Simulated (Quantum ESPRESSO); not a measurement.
# CaSe (Fm-3m): functionals and potentials for phonons, part 4 of 4

Wanted: the same phonon run on CaSe (Fm-3m) at several levels.

Quantum ESPRESSO 7.5; DFT LDA, scalar-relativistic, plane waves, GBRV ultrasoft pseudopotentials.

So far, mean static dielectric tensor (ions relaxed, fixed cell): step 6 (zone-centre analysis) 11.8; step 11 (PBE GBRV ultrasoft, cell volume +8.8 %) 12.6.

The database entry behind the starting cell differs from later determinations by our own check (0.1 to 0.3 % short, probably kX units), so it need not match the best structure at ambient conditions.

## 14. Relaxation, PBEsol, GBRV ultrasoft

The potential files change with the level, under the same file names as before.

This step: DFT PBEsol, scalar-relativistic, plane waves, GBRV ultrasoft pseudopotentials (Quantum ESPRESSO 7.5).

File relax.in:

```
&control
   calculation = 'vc-relax'
   prefix = 'x'
   outdir = './tmp'
   pseudo_dir = './pseudo'
   tprnfor = .true.
   tstress = .true.
   forc_conv_thr = 2.0d-05
   etot_conv_thr = 1.0d-07
   nstep = 40
/
&system
   ibrav = 0
   nat = 2
   ntyp = 2
   ecutwfc = 48
   ecutrho = 288.0
   occupations = 'fixed'
   nbnd = 10
/
&electrons
   conv_thr = 1.0d-11
   mixing_beta = 0.7
   electron_maxstep = 100
/
&ions
/
&cell
   press_conv_thr = 0.2
/
ATOMIC_SPECIES
 Ca     40.0780  Ca.upf
 Se     78.9710  Se.upf
CELL_PARAMETERS angstrom
     0.000000000    2.895880319    2.895880319
     2.895880319    0.000000000    2.895880319
     2.895880319    2.895880319    0.000000000
ATOMIC_POSITIONS crystal
 Ca     0.000000000   0.000000000   0.000000000
 Se     0.500000000   0.500000000   0.500000000
K_POINTS automatic
 8 8 8 0 0 0
```

On the command line:

```bash
$ OMP_NUM_THREADS=1 mpirun -n 4 pw.x -nk 4 -in relax.in > relax.out
```

The log of the run:

```text
[banners, grids, parts of the stress and lines that vanish by symmetry left out]
[banner, memory and clock lines left out]
Program PWSCF v.7.5

[...]
kinetic-energy cutoff     =      48.0000  Ry
     charge density cutoff     =     288.0000  Ry
     scf convergence threshold =      1.0E-11
[...]
energy convergence thresh.=      1.0E-07
     force convergence thresh. =      2.0E-05
     press convergence thresh. =      2.0E-01
     Exchange-correlation= SLA  PW   PSX  PSC
                           (   1   4  10   8   0   0   0)
[...]
48 Sym. Ops., with inversion, found
[...]
number of k points=    29
[...]
End of self-consistent calculation
[...]
highest occupied, lowest unoccupied level (ev):     6.6044    8.3681
!    total energy              =    -118.44832848 Ry
[...]
convergence has been achieved in  11 iterations
[...]
scf convergence threshold =      1.0E-13
[...]
press convergence thresh. =      2.0E-01
     Exchange-correlation= SLA  PW   PSX  PSC
                           (   1   4  10   8   0   0   0)
[...]
48 Sym. Ops., with inversion, found
[...]
number of k points=    29
[...]
c_bands:  1 eigenvalues not converged
     c_bands:  1 eigenvalues not converged
[...]
End of self-consistent calculation
[...]
highest occupied, lowest unoccupied level (ev):     6.1712    8.0439
!    total energy              =    -118.44930565 Ry
[...]
convergence has been achieved in  12 iterations
[...]
atom    1 type  1   force =     0.00000000    0.00000000   -0.00000000
     atom    2 type  2   force =    -0.00000000   -0.00000000    0.00000000
     Total force =     0.000000     Total SCF correction =     0.000000
[...]
total   stress  (Ry/bohr**3)                   (kbar)     P=        0.03
[...]
XML data file, charge density, pseudopotentials, collected wavefunctions
```

Run time: 29 s. Hardware: 4 MPI ranks of Intel Xeon at 2.70GHz, shared host.

The steps of the relaxation:

| step | energy less that of the first step (eV) | largest force (eV/Å) | pressure (GPa) | volume (Å³) |
| --- | --- | --- | --- | --- |
| 1 | 0.0000 | 0.0000 | 2.23 | 48.57 |
| 2 | -0.0065 | 0.0000 | 1.55 | 49.12 |
| 3 | -0.0111 | 0.0000 | 0.84 | 49.74 |
| 4 | -0.0131 | 0.0000 | 0.03 | 50.49 |
| 5 | -0.0131 | 0.0000 | 0.00 | 50.52 |
| 6 | -0.0131 | 0.0000 | 0.00 | 50.52 |
| 7 | -0.0133 | 0.0000 | 0.00 | 50.52 |

```csv
"conventional cell, symmetrised",before,after,change
a (Å),5.792,5.868,+1.3 %
b (Å),5.792,5.868,+1.3 %
c (Å),5.792,5.868,+1.3 %
volume (Å³/atom),24.29,25.26,+4.0 %
```

The relaxed structure:

```cif
data_structure
_symmetry_space_group_name_H-M 'P 1'
_symmetry_Int_Tables_number 1
_cell_length_a 4.1495
_cell_length_b 4.1495
_cell_length_c 4.1495
_cell_angle_alpha 60.000
_cell_angle_beta 60.000
_cell_angle_gamma 60.000
_cell_volume 50.52
loop_
_atom_site_label
_atom_site_type_symbol
_atom_site_fract_x
_atom_site_fract_y
_atom_site_fract_z
_atom_site_occupancy
Ca1 Ca 0.00000 0.00000 0.00000 1
Se2 Se 0.50000 0.50000 0.50000 1
```

This step gave:

| Property | Result |
| --- | --- |
| volume per atom | 25.26 Å³ |
| pressure | 0.003000 GPa |
| gap on the k-mesh | 1.873 eV |

The volume changes by +4.0 % from the cell with which this run began.

## 15. Self-consistent run for the response, PBEsol, GBRV ultrasoft

File scf.in:

```
&control
   calculation = 'scf'
   prefix = 'x'
   outdir = './tmp'
   pseudo_dir = './pseudo'
   tprnfor = .true.
   tstress = .true.
/
&system
   ibrav = 0
   nat = 2
   ntyp = 2
   ecutwfc = 40.0
   ecutrho = 240.0
   occupations = 'fixed'
   nbnd = 10
/
&electrons
   conv_thr = 1.0d-12
   mixing_beta = 0.7
   electron_maxstep = 100
/
ATOMIC_SPECIES
 Ca     40.0780  Ca.upf
 Se     78.9710  Se.upf
CELL_PARAMETERS angstrom
     0.000000000    2.934104296    2.934104296
     2.934104296    0.000000000    2.934104296
     2.934104296    2.934104296    0.000000000
ATOMIC_POSITIONS crystal
 Ca     0.000000000   0.000000000   0.000000000
 Se     0.500000000   0.500000000   0.500000000
K_POINTS automatic
 8 8 8 0 0 0
```

On the command line:

```bash
$ OMP_NUM_THREADS=1 mpirun -n 4 pw.x -nk 4 -in scf.in > scf.out
```

The log of the run:

```text
[banners, grids, parts of the stress and lines that vanish by symmetry left out]
[banner, memory and clock lines left out]
Program PWSCF v.7.5

[...]
kinetic-energy cutoff     =      40.0000  Ry
     charge density cutoff     =     240.0000  Ry
     scf convergence threshold =      1.0E-12
[...]
Exchange-correlation= SLA  PW   PSX  PSC
                           (   1   4  10   8   0   0   0)
[...]
48 Sym. Ops., with inversion, found
[...]
number of k points=    29
[...]
End of self-consistent calculation
[...]
highest occupied, lowest unoccupied level (ev):     6.1713    8.0439
!    total energy              =    -118.44917305 Ry
[...]
convergence has been achieved in  11 iterations
[...]
atom    1 type  1   force =    -0.00000000   -0.00000000    0.00000000
     atom    2 type  2   force =    -0.00000000   -0.00000000    0.00000000
     Total force =     0.000000     Total SCF correction =     0.000000
[...]
total   stress  (Ry/bohr**3)                   (kbar)     P=       -0.10
[...]
XML data file, charge density, pseudopotentials, collected wavefunctions
```

The job ended after 6.1 s (4 MPI ranks).

Numbers from this step:

- pressure: -0.01 GPa

## 16. Linear response at Γ, PBEsol, GBRV ultrasoft

It starts from a fresh copy of the ground state of step 15.

File ph.in:

```
phonons
&inputph
   prefix = 'x'
   outdir = './tmp'
   fildyn = 'g.dyn'
   tr2_ph = 1.0d-18
   epsil = .true.
/
0.000000000000 0.000000000000 0.000000000000
```

On the command line:

```bash
$ OMP_NUM_THREADS=1 mpirun -n 4 ph.x -nk 4 -in ph.in > ph.out
```

The log of the run:

```text
[banners, grids, parts of the stress and lines that vanish by symmetry left out]
[banner, memory and clock lines left out]
Program PHONON v.7.5

[...]
Exchange-correlation= PBESOL
                           (   1   4  10   8   0   0   0)
[...]
kinetic-energy cut-off    =      40.0000  Ry
     charge density cut-off    =     240.0000  Ry
     convergence threshold     =      1.0E-18
[...]
Exchange-correlation= PBESOL
                           (   1   4  10   8   0   0   0)
[...]
q = (   0.0000000   0.0000000   0.0000000 )
     49 Sym.Ops. (with q -> -q+G )
     G cutoff =  373.7923  (  21547 G-vectors)     FFT grid: ( 40, 40, 40)
     G cutoff =  249.1949  (  11575 G-vectors)  smooth grid: ( 32, 32, 32)
     number of k points=    29
[...]
Mode symmetry, O_h (m-3m)  point group:
[...]
Dielectric constant
[...]
End of electric fields calculation
          Dielectric constant in cartesian axis
[...]
Ey  (        0.00000        2.35501        0.00000 )
      Ez  (        0.00000        0.00000        2.35501 )
           atom    2  Se    Mean Z*:       -2.36182
      Ex  (       -2.36182       -0.00000       -0.00000 )
      Ey  (       -0.00000       -2.36182       -0.00000 )
      Ez  (       -0.00000       -0.00000       -2.36182 )
          Effective charges Sum: Mean:       -0.00681
[...]
Effective charges (d Force / dE) in cartesian axis with asr applied:
           atom    1  Ca    Mean Z*:        2.35841
[...]
atom    2  Se    Mean Z*:       -2.35841
[...]
q = (    0.000000000   0.000000000   0.000000000 )
[...]
freq (    1) =      -0.464749 [THz] =     -15.502362 [cm-1]
     freq (    2) =      -0.464749 [THz] =     -15.502362 [cm-1]
     freq (    3) =      -0.464749 [THz] =     -15.502362 [cm-1]
     freq (    4) =       5.444847 [THz] =     181.620539 [cm-1]
     freq (    5) =       5.444847 [THz] =     181.620539 [cm-1]
     freq (    6) =       5.444847 [THz] =     181.620539 [cm-1]
[...]
Mode symmetry, O_h (m-3m)  point group:
     freq (   1-   3) =        -15.5  [cm-1]   --> T_1u G_15  G_4- I
     freq (   4-   6) =        181.6  [cm-1]   --> T_1u G_15  G_4- I
```

The job ended after 56 s (4 MPI ranks; 3.7 min of CPU time).

This step gave:

```yaml
miss_of_the_charge_sum_rule: 0.006810 e
largest_acoustic_frequency_at_the_zone_centre_before_the_sum_rule: -15.5 cm⁻¹
highest_optical_zone_centre_mode_no_lo_to_term: 181.6 cm⁻¹
lowest_optical_zone_centre_mode: 181.6 cm⁻¹
mean_high_frequency_dielectric_constant: 5.884
largest_born_charge_in_size_third_of_the_trace: 2.362 e
```

Born charge (rows field, columns displacement), before the sum rule (e), principal values of the symmetric part by kind of site:

| atom | atoms with these values | low | middle | high | mean |
| --- | --- | --- | --- | --- | --- |
| Ca1 | 1 | 2.35 | 2.35 | 2.35 | 2.35 |
| Se2 | 1 | -2.36 | -2.36 | -2.36 | -2.36 |

In full for Ca1:

```
2.35 0.00 0.00
0.00 2.35 0.00
0.00 0.00 2.35
```

The acoustic modes at Γ come out as far as 15.5 cm⁻¹ from zero, where they should vanish, a sizeable error of basis and grid or of the response kernel of this functional; the Born charges miss their sum rule by 0.0068 e, which is good.

## 17. Zone-centre analysis, PBEsol, GBRV ultrasoft

File dynmat.in:

```
&input
   fildyn = 'g.dyn'
   asr = 'simple'
   fileig = 'dynmat.eig'
   lperm = .true.
/
```

On the command line:

```bash
$ dynmat.x -in dynmat.in > dynmat.out
```

The log of the run:

```text
[banners, grids, parts of the stress and lines that vanish by symmetry left out]
[banner, memory and clock lines left out]
Program DYNMAT v.7.5

     Reading Dynamical Matrix from file g.dyn
     ...Force constants read
     ...epsilon and Z* read
     A direction for q was not specified:TO-LO splitting will be absent

     Polarizability (A^3 units)
     multiply by 0.380519 for Clausius-Mossotti correction
        19.634516    0.000000   -0.000000
         0.000000   19.634516   -0.000000
[...]
IR activities are in (D/A)^2/amu units

# mode   [cm-1]    [THz]      IR
    1      0.00    0.0000    0.0000
    2      0.00    0.0000    0.0000
    3      0.00    0.0000    0.0000
    4    182.02    5.4567    4.8268
    5    182.02    5.4567    4.8268
    6    182.02    5.4567    4.8268

Electronic dielectric permittivity tensor (relative, adimensional)
[...]
... with zone-center polar mode contributions
[...]
0.000000   12.034782    0.000000
         0.000000    0.000000   12.034782
```

Wall time 0.72 s (1 thread).

This step gave:

- highest optical zone-centre mode (no LO-TO term): 182.0 cm⁻¹
- lowest optical zone-centre mode: 182.0 cm⁻¹
- mean static dielectric constant: 12.03

Unit eigenvectors of the mass-weighted matrix after the sum rule; no LO-TO term. The modes at Γ (shares of kinetic energy by element, %):

```csv
mode,frequency (cm⁻¹),symmetry,Ca %,Se %
1,0.0,acoustic,34,66
2,0.0,acoustic,34,66
3,0.0,acoustic,34,66
4,182.0,T1u,66,34
5,182.0,T1u,66,34
6,182.0,T1u,66,34
```

With PBEsol and GBRV ultrasoft the highest optical mode lies at 182 cm⁻¹, -5.1 % from the first level, in a cell 4.0 % larger.

## 18. Check by a frozen phonon, PBEsol, GBRV ultrasoft

The atoms are moved along one mode, by 0.015 Å at most in any Cartesian component, and the restoring forces give its frequency without the response code: a check of the response kernel of this functional.

File frozen.in:

```
&control
   calculation = 'scf'
   prefix = 'x'
   outdir = './tmp'
   pseudo_dir = './pseudo'
   tprnfor = .true.
/
&system
   ibrav = 0
   nat = 2
   ntyp = 2
   ecutwfc = 40.0
   ecutrho = 240.0
   occupations = 'fixed'
   nbnd = 10
/
&electrons
   conv_thr = 1.0d-11
   mixing_beta = 0.7
   electron_maxstep = 100
/
ATOMIC_SPECIES
 Ca     40.0780  Ca.upf
 Se     78.9710  Se.upf
CELL_PARAMETERS angstrom
     0.000000000    2.934104296    2.934104296
     2.934104296    0.000000000    2.934104296
     2.934104296    2.934104296    0.000000000
ATOMIC_POSITIONS crystal
 Ca    -0.002556146   0.002556146   0.002556146
 Se     0.501297154   0.498702846   0.498702846
K_POINTS automatic
 8 8 8 0 0 0
```

On the command line:

```bash
$ OMP_NUM_THREADS=1 mpirun -n 4 pw.x -nk 4 -in frozen.in > frozen.out
```

The log of the run:

```text
[banners, grids, parts of the stress and lines that vanish by symmetry left out]
[banner, memory and clock lines left out]
Program PWSCF v.7.5

[...]
kinetic-energy cutoff     =      40.0000  Ry
     charge density cutoff     =     240.0000  Ry
     scf convergence threshold =      1.0E-11
[...]
Exchange-correlation= SLA  PW   PSX  PSC
                           (   1   4  10   8   0   0   0)
[...]
8 Sym. Ops. (no inversion) found
[...]
number of k points=    59
[...]
End of self-consistent calculation
[...]
highest occupied, lowest unoccupied level (ev):     6.1703    8.0440
!    total energy              =    -118.44911214 Ry
[...]
convergence has been achieved in  12 iterations
[...]
atom    1 type  1   force =    -0.00285330   -0.00000000    0.00000000
     atom    2 type  2   force =     0.00285330    0.00000000   -0.00000000
     Total force =     0.004035     Total SCF correction =     0.000000

     XML data file, charge density, pseudopotentials, collected wavefunctions
```

Wall time 7.7 s (4 MPI ranks).

Read from the output:

- gap on the k-mesh: 1.874 eV
- frequency from the forces: 182.2 cm⁻¹
- frequency from linear response: 182 cm⁻¹

The forces give 182.2 cm⁻¹ against 182.0 cm⁻¹ from linear response after the sum rule and 181.6 cm⁻¹ before it.

## 19. The LO-TO splitting (0 0 1)

File dynmat.in:

```
&input
   fildyn = 'g.dyn'
   asr = 'simple'
   fileig = 'dynmat.eig'
   q(1) = 0.0
   q(2) = 0.0
   q(3) = 1.0
/
```

On the command line:

```bash
$ dynmat.x -in dynmat.in > dynmat.out
```

The log of the run:

```text
[banner, memory and clock lines left out]
Program DYNMAT v.7.5

     Reading Dynamical Matrix from file g.dyn
     ...Force constants read
     ...epsilon and Z* read

     Polarizability (A^3 units)
     multiply by 0.380519 for Clausius-Mossotti correction
        19.634516    0.000000   -0.000000
         0.000000   19.634516   -0.000000
        -0.000000   -0.000000   19.634516

     IR activities are in (D/A)^2/amu units

# mode   [cm-1]    [THz]      IR
    1     -0.00   -0.0000    0.0000
    2      0.00    0.0000    0.0000
    3      0.00    0.0000    0.0000
    4    182.02    5.4567    4.8268
    5    182.02    5.4567    4.8268
    6    260.31    7.8040    4.8268
```

The job ended after 0.7 s (1 thread).

Read from the output:

```yaml
highest_mode_moved_by_the_lo_to_term: 260.3 cm⁻¹
```

Zone-centre frequencies as printed; negative means imaginary. Modes:

```
mode  frequency (cm⁻¹)
   1                 0
   2                 0
   3                 0
   4               182
   5               182
   6             260.3
```

The field moves one mode, from 182 to 260 cm⁻¹; the others stay.

## 20. All levels side by side

Simple sum rule. Levels:

```
functional      potentials  ecutwfc (Ry)  k mesh  volume (Å³/atom)  pressure (GPa)  gap (eV)  optical mode 1 (cm⁻¹)  optical mode 2 (cm⁻¹)  optical mode 3 (cm⁻¹)  mean ε∞  CPU time (s)
       LDA  GBRV ultrasoft            40   8x8x8             24.29           -0.02     1.706                  191.8                  191.8                  191.8    6.079         218.9
       PBE  GBRV ultrasoft            40   8x8x8             26.43           -0.01     2.077                  169.3                  169.3                  169.3    5.657         322.9
    PBEsol  GBRV ultrasoft            40   8x8x8             25.26           -0.01     1.873                    182                    182                    182    5.884         245.6
```

## 21. Outcome

- space group after relaxation: Fm-3m
- volume per atom: 24.3 Å³
- gap on the k-mesh: 1.71 eV
- highest optical zone-centre mode (no LO-TO term): 191.8 cm⁻¹
- highest mode moved by the LO-TO term: 267.6 cm⁻¹
- mean high-frequency dielectric constant: 6.08
- largest Born charge in size (third of the trace): 2.36 e
- mean static dielectric constant: 11.8
- imaginary optical modes at the zone centre, first level (no q mesh in this session): none
- highest listed optical mode, LDA with GBRV ultrasoft: 191.8 cm⁻¹
- highest listed optical mode, PBE with GBRV ultrasoft: 169.3 cm⁻¹
- highest listed optical mode, PBEsol with GBRV ultrasoft: 182.0 cm⁻¹

**Reading.** Counted from their means, the levels span 8.5 % in volume and 12.4 % in the highest listed mode. Levels with a larger cell give a softer mode. ε∞ runs from 5.657 to 6.079 over the levels. At the LDA level the optical modes of CaSe (Fm-3m) at the zone centre (no LO-TO term) lie at 192 cm⁻¹. Along the directions run, the highest mode that the macroscopic field moves lies at 268 cm⁻¹. Lattice motion raises the mean dielectric constant from 6.079 to 11.84. The Born charge of Se is -2.362 e against a formal charge of -2, somewhat above it. The Lyddane-Sachs-Teller relation holds: (ωLO/ωTO)² is 1.95 and ε₀/ε∞ is 1.95. These are harmonic frequencies at zero temperature: anharmonic shifts and linewidths and thermal expansion are left out.

[Host names and launcher messages were left out of these logs when they were recorded.]

[Logs are printed without paths, hosts, clocks, repeated set-up lines and the standing remarks that a program may print on its own settings, such as how far it seeks lower states.]

[Hosts, paths, dates, database ids (printed as entryN), source tags and the programs' standing remarks are cut or masked in the printed files.]
